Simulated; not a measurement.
# Charge state +2 of Zn_i (6-fold void) in ZnS (F-43m)

Wanted: the geometry of Zn_i (6-fold void) at charge +2 in ZnS (F-43m), and the states that it brings. We take a cell of 54 host atoms with 1 Zn put in.

Program: an electronic-structure code. Level of theory: plane-wave PAW DFT, r2SCAN and PBEsol; relaxation and single points of a defect supercell at fixed charge in a uniform background. Results are calculated unless marked as measured.

## (1) The starting structure

The cell holds 55 atoms: 28 Zn and 27 S. Its edges and angles: a = 11.435 Å, b = 11.435 Å, c = 11.435 Å, α = 60.0°, β = 60.0°, γ = 60.0°. It derives from ZnS (space group F-43m). Nearest the centre at fractional (0.125, 0.292, 0.792): Zn55 at 0.00 Å, Zn7 at 2.23 Å, S6 at 2.23 Å, Zn29 at 2.23 Å, S42 at 2.23 Å, S4 at 2.23 Å, Zn11 at 2.23 Å, S48 at 3.50 Å. The cell carries charge +2.

The host's dielectric constants go in as inputs: 6.09 for the electrons alone, 9.21 with the ions, computed on the host (DFPT, PBEsol, on the r2SCAN cell), and a cell off the functional's own equilibrium shifts the ionic part.

The cell's shortest repeat is 11.4 Å.

## (2) Relaxation, r2SCAN

Each atom starts 0.05 Å or so off its site in a random direction: a symmetric start keeps its symmetry, and would miss off-centre moves and Jahn–Teller distortions. Forces are taken at one point at (¼, ¼, ¼). The cell holds 2 electrons fewer than the neutral one, with a uniform background that keeps it neutral on the whole.

The input, qp2.relax/input.yaml:

```yaml
crystal:
  lattice:
    - [0.0, 8.08548368, 8.08548368]
    - [8.08548368, 0.0, 8.08548368]
    - [8.08548368, 8.08548368, 0.0]
  atoms:
    - { symbol: Zn, position: [0.0, 0.0, 0.0] }
    - { symbol: S, position: [0.25, 0.25, 0.25] }
    - { symbol: Zn, position: [0.0, 0.0, 0.33333333] }
    - { symbol: S, position: [0.25, 0.25, 0.58333333] }
    - { symbol: Zn, position: [0.0, 0.0, 0.66666667] }
    - { symbol: S, position: [0.25, 0.25, 0.91666667] }
    - { symbol: Zn, position: [0.0, 0.33333333, 0.0] }
    - { symbol: S, position: [0.25, 0.58333333, 0.25] }
    - { symbol: Zn, position: [0.0, 0.33333333, 0.33333333] }
    - { symbol: S, position: [0.25, 0.58333333, 0.58333333] }
    - { symbol: Zn, position: [0.0, 0.33333333, 0.66666667] }
    - { symbol: S, position: [0.25, 0.58333333, 0.91666667] }
    - { symbol: Zn, position: [0.0, 0.66666667, 0.0] }
    - { symbol: S, position: [0.25, 0.91666667, 0.25] }
    - { symbol: Zn, position: [0.0, 0.66666667, 0.33333333] }
    - { symbol: S, position: [0.25, 0.91666667, 0.58333333] }
    - { symbol: Zn, position: [0.0, 0.66666667, 0.66666667] }
    - { symbol: S, position: [0.25, 0.91666667, 0.91666667] }
    - { symbol: Zn, position: [0.33333333, 0.0, 0.0] }
    - { symbol: S, position: [0.58333333, 0.25, 0.25] }
    - { symbol: Zn, position: [0.33333333, 0.0, 0.33333333] }
    - { symbol: S, position: [0.58333333, 0.25, 0.58333333] }
    - { symbol: Zn, position: [0.33333333, 0.0, 0.66666667] }
    - { symbol: S, position: [0.58333333, 0.25, 0.91666667] }
    - { symbol: Zn, position: [0.33333333, 0.33333333, 0.0] }
    - { symbol: S, position: [0.58333333, 0.58333333, 0.25] }
    - { symbol: Zn, position: [0.33333333, 0.33333333, 0.33333333] }
    - { symbol: S, position: [0.58333333, 0.58333333, 0.58333333] }
    - { symbol: Zn, position: [0.33333333, 0.33333333, 0.66666667] }
    - { symbol: S, position: [0.58333333, 0.58333333, 0.91666667] }
    - { symbol: Zn, position: [0.33333333, 0.66666667, 0.0] }
    - { symbol: S, position: [0.58333333, 0.91666667, 0.25] }
    - { symbol: Zn, position: [0.33333333, 0.66666667, 0.33333333] }
    - { symbol: S, position: [0.58333333, 0.91666667, 0.58333333] }
    - { symbol: Zn, position: [0.33333333, 0.66666667, 0.66666667] }
    - { symbol: S, position: [0.58333333, 0.91666667, 0.91666667] }
    - { symbol: Zn, position: [0.66666667, 0.0, 0.0] }
    - { symbol: S, position: [0.91666667, 0.25, 0.25] }
    - { symbol: Zn, position: [0.66666667, 0.0, 0.33333333] }
    - { symbol: S, position: [0.91666667, 0.25, 0.58333333] }
    - { symbol: Zn, position: [0.66666667, 0.0, 0.66666667] }
    - { symbol: S, position: [0.91666667, 0.25, 0.91666667] }
    - { symbol: Zn, position: [0.66666667, 0.33333333, 0.0] }
    - { symbol: S, position: [0.91666667, 0.58333333, 0.25] }
    - { symbol: Zn, position: [0.66666667, 0.33333333, 0.33333333] }
    - { symbol: S, position: [0.91666667, 0.58333333, 0.58333333] }
    - { symbol: Zn, position: [0.66666667, 0.33333333, 0.66666667] }
    - { symbol: S, position: [0.91666667, 0.58333333, 0.91666667] }
    - { symbol: Zn, position: [0.66666667, 0.66666667, 0.0] }
    - { symbol: S, position: [0.91666667, 0.91666667, 0.25] }
    - { symbol: Zn, position: [0.66666667, 0.66666667, 0.33333333] }
    - { symbol: S, position: [0.91666667, 0.91666667, 0.58333333] }
    - { symbol: Zn, position: [0.66666667, 0.66666667, 0.66666667] }
    - { symbol: S, position: [0.91666667, 0.91666667, 0.91666667] }
    - { symbol: Zn, position: [0.125, 0.291667, 0.791667] }
  host:
    repeats: [3, 3, 3]
    atoms:
      - { symbol: Zn, position: [0.0, 0.0, 0.0] }
      - { symbol: S, position: [0.75, 0.75, 0.75] }
total_charge: 2
basis:
  ecutwfc: 500
  xc_grid: 2
hamiltonian:
  xc: r2scan
  pseudopotentials: { kind: paw, paw: { folder: soft_1 } }
kpoints:
  mp_grid: { grid: [1, 1, 1], shift: [0.25, 0.25, 0.25] }
scf:
  occupations: { method: fixed }
  max_iter: 100
output:
  forces: true
  charged_corrections:
    epsilon: 6.09
    static_epsilon: 9.21
    defect_position: [0.125, 0.291667, 0.791667]
relax:
  f_tol: 0.02
  max_steps: 80
  random_displacement: { amplitude: 0.05, seed: 1257 }
checkpoint:
  write: "../qp2.relax.run"
  compress: false
  write_wavefunctions: true
  write_every: 100000
```

Command:

```console
$ dft run input.yaml --threads 8 --pin off --max-ram 15073MiB --backend cpu --events-out ev --progress --plain --runs-dir out
```

Numbers of over 12 decimals in the logs are rounded to 6 here.

What it wrote:

```text
[... repeated set-up lines and file paths are left out, and long positions are rounded to six places ...]
Engine: dft, aarch64-unknown-linux-gnu
Pseudopotentials: kind: paw
Pseudopotential: Zn, paw, valence charge 12, recommended cutoff 500 eV (meta_gga), soft_1/Zn.paw
Pseudopotential: S, paw, valence charge 6, recommended cutoff 500 eV (meta_gga), soft_1/S.paw
Functional definition: r2SCAN
  parameter k0 = 0.174
  parameter k1 = 0.065
  parameter a1 = 4.9479
  exchange = r2scan_x(k0 = k0, k1 = k1, a1 = a1)
  correlation = r2scan_c
Crystal: 55 atoms, lattice volume = 1057.178 Å³
Basis set: ecut = 500 eV, 26813 PW (Γ), exchange–correlation on 180×180×180 points (8 copies of the dense FFT grid, shifted against one another)
Bands: 303, of which v1, the nominal top of the filled ones, is band 248 counted from 1 (247 counted from 0)
Symmetry: 1 space group operations
k-points: 1
Non-local potential: Zn, projectors of the file, l = 0: 2, l = 1: 2, l = 2: 3, l = 3: 1
Non-local potential: S, projectors of the file, l = 0: 2, l = 1: 2, l = 2: 1
PAW form: soft (Blöchl's): semilocal exchange-correlation on the pseudo side does not see the compensation charge
PAW frozen core: Zn, regenerated for the run's functional (the file was generated under x = pbe(κ = 0.804, μ = 0.219515), c = pbe(β = 0.066725))
PAW frozen core: S, regenerated for the run's functional (the file was generated under x = pbe(κ = 0.804, μ = 0.219515), c = pbe(β = 0.066725))
PAW one-centre angular grid: Zn, 590 points (default); XC on 160 Gauss nodes
PAW one-centre angular grid: S, 302 points (default); XC on 160 Gauss nodes
Initial density: superposition of atomic densities (chi_scale 0.1, normalization cell, long waves kept (reshape's long-wave potential 0.17 eV rms))
Initial wavefunctions: pseudopotential atomic-orbital guess
Functional: x = r2scan, c = r2scan; τ floored in thin density (d = 2e-4 eV/Å³)
SCF iter   1: F=—  HF=-117641.040024 eV  |F-HF|=—  |Δ(HF+E_count)|=         —  Δρ=6.93e-2  dr2=2.76e1  dr2_τ=4.17e-1  ethr=3.10e-3  ⟨swp⟩=6.0  Hψ=1132  notcnv=0  defer=52
preconditioner: auto → Resta (q_TF=auto, 2.405 Å⁻¹)  ε∞=5.3  [insulator: Δε(μ)=2.079 eV  Ē_g=12.253 eV  n_scr=258 (ndim 8)  ℏωp=25.4 eV  f_vac=0.000  ε∞_Penn≈5.3]
SCF iter   2: F=—  HF=-117635.944926 eV  |F-HF|=—  |Δ(HF+E_count)|=    5.10e0  Δρ=1.89e-2  dr2=3.46e0  dr2_τ=6.77e-2  ethr=3.10e-3  ⟨swp⟩=2.0  Hψ=556  notcnv=0  defer=53
SCF iter   3: F=—  HF=-117635.776598 eV  |F-HF|=—  |Δ(HF+E_count)|=   1.68e-1  Δρ=1.45e-2  dr2=1.73e0  dr2_τ=1.36e-2  ethr=6.97e-4  ⟨swp⟩=3.0  Hψ=555  notcnv=0  defer=53
SCF iter   4: F=—  HF=-117635.813100 eV  |F-HF|=—  |Δ(HF+E_count)|=   3.65e-2  Δρ=5.32e-3  dr2=1.83e-1  dr2_τ=1.73e-3  ethr=3.50e-4  ⟨swp⟩=2.0  Hψ=475  notcnv=0  defer=53
SCF iter   5: F=—  HF=-117635.850460 eV  |F-HF|=—  |Δ(HF+E_count)|=   3.74e-2  Δρ=2.18e-3  dr2=2.65e-2  dr2_τ=5.98e-4  ethr=3.69e-5  ⟨swp⟩=3.0  Hψ=588  notcnv=0  defer=53
SCF iter   6: F=—  HF=-117635.845308 eV  |F-HF|=—  |Δ(HF+E_count)|=   5.15e-3  Δρ=1.04e-3  dr2=6.12e-3  dr2_τ=5.67e-5  ethr=5.34e-6  ⟨swp⟩=2.0  Hψ=503  notcnv=0  defer=53
SCF iter   7: F=—  HF=-117635.845857 eV  |F-HF|=—  |Δ(HF+E_count)|=   5.49e-4  Δρ=2.78e-4  dr2=6.77e-4  dr2_τ=1.21e-5  ethr=1.23e-6  ⟨swp⟩=2.0  Hψ=525  notcnv=0  defer=53
SCF iter   8: F=—  HF=-117635.846043 eV  |F-HF|=—  |Δ(HF+E_count)|=   1.86e-4  Δρ=9.72e-5  dr2=5.13e-5  dr2_τ=8.08e-7  ethr=1.37e-7  ⟨swp⟩=2.0  Hψ=460  notcnv=0  defer=53
SCF iter   9: F=—  HF=-117635.846068 eV  |F-HF|=—  |Δ(HF+E_count)|=   2.56e-5  Δρ=7.61e-5  dr2=3.07e-5  dr2_τ=2.86e-7  ethr=2.02e-9  ⟨swp⟩=6.0  Hψ=1321  notcnv=0
SCF iter  10: F=-117635.846054 eV  HF=-117635.846054 eV  |F-HF|=1.94e-7  |Δ(HF+E_count)|=   1.43e-5  Δρ=1.42e-5  dr2=1.34e-6  dr2_τ=3.71e-8  ethr=2.02e-9  ⟨swp⟩=3.0  Hψ=1236  notcnv=0
SCF 1 converged in 10 iterations: F = -117635.846054 eV  dr2 = 1.34e-6
  greatest PAW one-centre occupation: 0.985 electrons in one spin orbital (limit 2), on the Zn atom at site 10 (counted from 0), in its partial waves of l = 2
relax step   1: F+E_penalty+E_count = -117635.84605378 eV  Δ(F+E_penalty+E_count) = +0.000e0 eV  max|allowed force component| = 3.886e0 eV/Å  Δτ_max = 0.0000 Å  (10 SCF iters, dr2 threshold 1.00e-5 eV, accepted)
[... the SCF cycles and remarks between the steps are left out from here to the last step ...]
relax step   2: F+E_penalty+E_count = -117637.55120130 eV  Δ(F+E_penalty+E_count) = -1.705e0 eV  max|allowed force component| = 2.071e0 eV/Å  Δτ_max = 0.1348 Å  (6 SCF iters, dr2 threshold 1.00e-4 eV, accepted)
relax step   3: F+E_penalty+E_count = -117638.38207574 eV  Δ(F+E_penalty+E_count) = -8.309e-1 eV  max|allowed force component| = 3.304e-1 eV/Å  Δτ_max = 0.1954 Å  (8 SCF iters, dr2 threshold 1.00e-4 eV, accepted)
relax step   4: F+E_penalty+E_count = -117638.47865886 eV  Δ(F+E_penalty+E_count) = -9.658e-2 eV  max|allowed force component| = 3.026e-1 eV/Å  Δτ_max = 0.2000 Å  (8 SCF iters, dr2 threshold 6.82e-6 eV, accepted)
relax step   5: F+E_penalty+E_count = -117638.58729674 eV  Δ(F+E_penalty+E_count) = -1.086e-1 eV  max|allowed force component| = 2.854e-1 eV/Å  Δτ_max = 0.1956 Å  (8 SCF iters, dr2 threshold 5.72e-6 eV, accepted)
relax step   6: F+E_penalty+E_count = -117638.70863396 eV  Δ(F+E_penalty+E_count) = -1.213e-1 eV  max|allowed force component| = 2.537e-1 eV/Å  Δτ_max = 0.1924 Å  (6 SCF iters, dr2 threshold 6.84e-5 eV, accepted)
relax step   7: F+E_penalty+E_count = -117638.82809223 eV  Δ(F+E_penalty+E_count) = -1.195e-1 eV  max|allowed force component| = 1.047e-1 eV/Å  Δτ_max = 0.1987 Å  (6 SCF iters, dr2 threshold 5.08e-5 eV, accepted)
relax step   8: F+E_penalty+E_count = -117638.86755632 eV  Δ(F+E_penalty+E_count) = -3.946e-2 eV  max|allowed force component| = 6.894e-2 eV/Å  Δτ_max = 0.1653 Å  (8 SCF iters, dr2 threshold 1.86e-6 eV, accepted)
relax step   9: F+E_penalty+E_count = -117638.87149417 eV  Δ(F+E_penalty+E_count) = -3.938e-3 eV  max|allowed force component| = 4.189e-2 eV/Å  Δτ_max = 0.0217 Å  (7 SCF iters, dr2 threshold 8.09e-7 eV, accepted)
relax step  10: F+E_penalty+E_count = -117638.87336378 eV  Δ(F+E_penalty+E_count) = -1.870e-3 eV  max|allowed force component| = 3.273e-2 eV/Å  Δτ_max = 0.0180 Å  (6 SCF iters, dr2 threshold 6.48e-7 eV, accepted)
SCF iter   1: F=—  HF=-117638.871513 eV  |F-HF|=—  |Δ(HF+E_count)|=         —  Δρ=3.62e-4  dr2=9.16e-4  dr2_τ=2.61e-3  ethr=1.23e-6  ⟨swp⟩=6.0  Hψ=769  notcnv=0  defer=53
SCF iter   2: F=—  HF=-117638.873577 eV  |F-HF|=—  |Δ(HF+E_count)|=   2.06e-3  Δρ=1.86e-4  dr2=1.59e-4  dr2_τ=4.58e-6  ethr=1.85e-7  ⟨swp⟩=2.0  Hψ=581  notcnv=0  defer=53
SCF iter   3: F=—  HF=-117638.873603 eV  |F-HF|=—  |Δ(HF+E_count)|=   2.62e-5  Δρ=5.63e-5  dr2=1.83e-5  dr2_τ=6.02e-7  ethr=3.20e-8  ⟨swp⟩=2.0  Hψ=462  notcnv=0  defer=52
SCF iter   4: F=—  HF=-117638.874267 eV  |F-HF|=—  |Δ(HF+E_count)|=   6.63e-4  Δρ=3.05e-5  dr2=5.58e-6  dr2_τ=6.30e-8  ethr=3.69e-9  ⟨swp⟩=2.0  Hψ=503  notcnv=0  defer=48
SCF iter   5: F=—  HF=-117638.874265 eV  |F-HF|=—  |Δ(HF+E_count)|=   2.33e-6  Δρ=6.73e-6  dr2=7.43e-7  dr2_τ=8.90e-9  ethr=1.12e-9  ⟨swp⟩=2.0  Hψ=474  notcnv=0  defer=48
SCF iter   6: F=-117638.874265 eV  HF=-117638.874265 eV  |F-HF|=2.62e-9  |Δ(HF+E_count)|=   8.02e-8  Δρ=1.50e-6  dr2=3.09e-8  dr2_τ=1.07e-9  ethr=2.02e-11  ⟨swp⟩=4.0  Hψ=1304  notcnv=0
SCF 11 converged in 6 iterations: F = -117638.874265 eV  dr2 = 3.09e-8
relax step  11: F+E_penalty+E_count = -117638.87426464 eV  Δ(F+E_penalty+E_count) = -9.009e-4 eV  max|allowed force component| = 3.172e-3 eV/Å  Δτ_max = 0.0082 Å  (6 SCF iters, accepted)
NSCF: frozen V_eff on 1 k-points
the band table was solved once a step of the walk had ended and its energy, with any forces and stress, was formed, with the checks that follow a solve (1308 applications of the Hamiltonian). They found nothing against the state; [...]
iter 1 solved again at ethr=6.25e-12 eV; its pass at ethr=3.10e-3 eV (dr2=3.10e-8 eV) is discarded
SCF iter   1: F=—  HF=-117638.874265 eV  |F-HF|=—  |Δ(HF+E_count)|=         —  Δρ=1.51e-6  dr2=3.09e-8  dr2_τ=1.07e-9  ethr=6.25e-12  ⟨swp⟩=1.0  Hψ=843  notcnv=0
SCF iter   2: F=-117638.874265 eV  HF=-117638.874265 eV  |F-HF|=1.16e-10  |Δ(HF+E_count)|=   3.29e-9  Δρ=8.17e-7  dr2=1.31e-8  dr2_τ=1.07e-10  ethr=6.23e-12  ⟨swp⟩=3.0  Hψ=800  notcnv=0
SCF 12 converged in 2 iterations: F = -117638.874265 eV  dr2 = 1.31e-8
NSCF: frozen V_eff on 1 k-points
the band table was solved once a step of the walk had ended and its energy, with any forces and stress, was formed, with the checks that follow a solve (921 applications of the Hamiltonian). They found nothing against the state; [...]
SCF converged after 2 iterations
Free energy (F): -117638.874265 eV
Harris-Foulkes:  -117638.874265 eV  (|F-HF|=1.16e-10)
Internal energy: -117638.874265 eV  (E = F + TS)
E sigma→0 (E₀):  -117638.874265 eV
Fermi energy:    5.763977 eV
--- Per-component energies (eV) ---
  E_band       = 41.706334
  E_kinetic    = 6938.869020
  E_local      = -63342.307353  (includes V_loc(G=0)·N_el)
  E_nonlocal   = 24060.997821
  E_hartree    = 24254.178781
  E_xc         = -4212.737036
  E_vxc        = -3823.877900  (∫ρ·V_xc dr)
  E_paw        = -70314.277487  (= ΣΔE_a)
  E_vpaw       = -12485.255011  (= ΣTr[D̂ρ^β])
  E_aug_tail   = 0.002014  (compensation charges beyond the density's cutoff)
  E_vtau       = 184.920757  (kinetic-family band-sum trace: ∫τ·v_τ [+ j·A + Jᵃ·Aᵃ] dr)
  E_ewald      = -35015.523051
  E_core_change = -8.076974  (= ΣΔE_core)
  E_smearing   = -0.000000  (= −TS)
  E_closure    = -0.000000  (closes the sum)
  E_deformation_potential = 24.275760  (in the stress; not in F)
  Σ components = -117638.874265   (vs F -117638.874265, Δ=0.00e0)
--- Forces (eV/Å), atoms counted from 1 ---
  atom   1  Zn     0.00113812    -0.00101463    -0.00212166
  atom   2  S     -0.00055248     0.00098170     0.00069341
  [... 1 atom left out ...]
  atom   4  S      0.00308509     0.00086279    -0.00077980
  [... 1 atom left out ...]
  atom   6  S      0.00013645     0.00049647    -0.00099037
  atom   7  Zn    -0.00125273    -0.00163293     0.00058784
  [... 2 atoms left out ...]
  atom  10  S      0.00012170     0.00021348    -0.00303729
  atom  11  Zn     0.00074372    -0.00094585     0.00118046
  [... 5 atoms left out ...]
  atom  17  Zn    -0.00232586     0.00039967    -0.00073923
  [... 11 atoms left out ...]
  atom  29  Zn    -0.00034475    -0.00201896     0.00008418
  [... 12 atoms left out ...]
  atom  42  S     -0.00017364     0.00110953     0.00185440
  [... 5 atoms left out ...]
  atom  48  S     -0.00158289     0.00116952    -0.00119693
  [... 6 atoms left out ...]
  atom  55  Zn     0.00048235    -0.00017117    -0.00002515
  max |Σ_I F_I| component: 1.39e-3 eV/Å
--- Charged-cell corrections in eV (Makov–Payne, q = +2.000 e, ε = 9.210) ---
  F (periodic)     = -117638.874265  (uncorrected; the corrections below are reported, never added to it)
  E_corr1          = +0.886569  (monopole, q²α_M/2εL)
  F Makov-Payne    = -117637.987696  (F + E_corr1; no measured alignment; for a localised charge, not one spread in a band: unchecked)
  no potential alignment in this run, which stands beside a crystal: run the host's input off dft write-host-input, and read the two finished runs by dft place-levels (neither reads a slab, a wire or a sheet, whose cell leaves a vacuum)
--- Band table (eV) ---
  k-point 0: bands = ["-8.0681", "-7.6445", "-7.4466", "-7.4221", [... 295 left out ...] "13.0121", "13.0348", "13.0354", "13.1523"]
--- Relaxed structure (11 steps of the walk, 11 accepted, 0 SCFs on fresh bases) ---
  F+E_penalty+E_count = -117638.87426464 eV   max|allowed force component| = 3.172e-3 eV/Å
  atoms:
    - { symbol: Zn, position: [-0.011850, -0.009152, 0.010508] }
    - { symbol: S, position: [0.248028, 0.250868, 0.251139] }
    [... 1 atom left out ...]
    - { symbol: S, position: [0.248861, 0.251597, 0.584738] }
    [... 1 atom left out ...]
    - { symbol: S, position: [0.249124, 0.251960, 0.916482] }
    - { symbol: Zn, position: [-0.012574, 0.346136, 0.010659] }
    [... 2 atoms left out ...]
    - { symbol: S, position: [0.247970, 0.588941, 0.582260] }
    - { symbol: Zn, position: [-0.011886, 0.345940, 0.655468] }
    [... 5 atoms left out ...]
    - { symbol: Zn, position: [-0.001598, 0.670067, 0.665783] }
    [... 11 atoms left out ...]
    - { symbol: Zn, position: [0.343289, 0.346110, 0.654830] }
    [... 12 atoms left out ...]
    - { symbol: S, position: [0.917402, 0.251613, 0.916195] }
    [... 5 atoms left out ...]
    - { symbol: S, position: [0.914894, 0.588964, 0.915320] }
    [... 6 atoms left out ...]
    - { symbol: Zn, position: [0.166096, 0.168869, 0.833430] }
```

Wall time 2.7 min (8 threads of Arm Neoverse V2, shared host); peak memory 3 GiB; 20 min of CPU time.

Relaxation path:

| step | energy less that of the first step (eV) | largest force component (eV/Å) |
| --- | --- | --- |
| 1 | 0.0000 | 3.8857 |
| 2 | -1.7051 | 2.0711 |
| 3 | -2.5360 | 0.3304 |
| 4 | -2.6326 | 0.3026 |
| 5 | -2.7412 | 0.2854 |
| 6 | -2.8626 | 0.2537 |
| 7 | -2.9820 | 0.1047 |
| 8 | -3.0215 | 0.0689 |
| 9 | -3.0254 | 0.0419 |
| 10 | -3.0273 | 0.0327 |
| 11 | -3.0282 | 0.0032 |

The atoms that moved most (Å, from the sites as typed, ahead of the random displacement, the mean shift of all atoms taken out):

| atom | dx | dy | dz | length |
| --- | --- | --- | --- | --- |
| Zn55 | -0.657 | 0.666 | -0.657 | 1.143 |
| Zn11 | 0.010 | -0.190 | 0.010 | 0.191 |
| Zn7 | 0.188 | -0.019 | 0.006 | 0.189 |
| Zn29 | 0.006 | -0.019 | 0.188 | 0.189 |
| Zn23 | -0.166 | -0.015 | 0.009 | 0.167 |
| Zn1 | 0.009 | -0.015 | -0.166 | 0.167 |
| Zn19 | 0.005 | 0.163 | 0.005 | 0.163 |
| Zn27 | -0.068 | -0.092 | 0.088 | 0.144 |

The largest force component ends at 0.0032 eV/Å, within the tolerance of 0.02 eV/Å. The energy fell by 3.03 eV, counted from the randomly displaced start.

Neighbours of Zn55 at the end:

| atom | distance (Å) |
| --- | --- |
| S4 | 2.322 |
| S18 | 2.322 |
| S42 | 2.322 |
| S6 | 2.326 |
| Zn19 | 2.866 |
| Zn29 | 2.866 |
| Zn7 | 2.866 |
| Zn23 | 2.878 |
| Zn11 | 2.878 |
| Zn1 | 2.878 |

[end of part 1 of 2]

[Logs are printed without paths, hosts, clocks, repeated set-up lines and the standing remarks that a program may print on its own settings, such as how far it seeks lower states.]

[Hosts, paths, dates, database ids (printed as entryN), source tags and the programs' standing remarks are cut or masked in the printed files.]

[A defect's name tells the site on which it was built; relaxed atoms can leave that site.]

[For some hosts the program warned that the k-mesh of the response run may be too coarse for force constants and the static dielectric constant; such warnings are not shown here.]
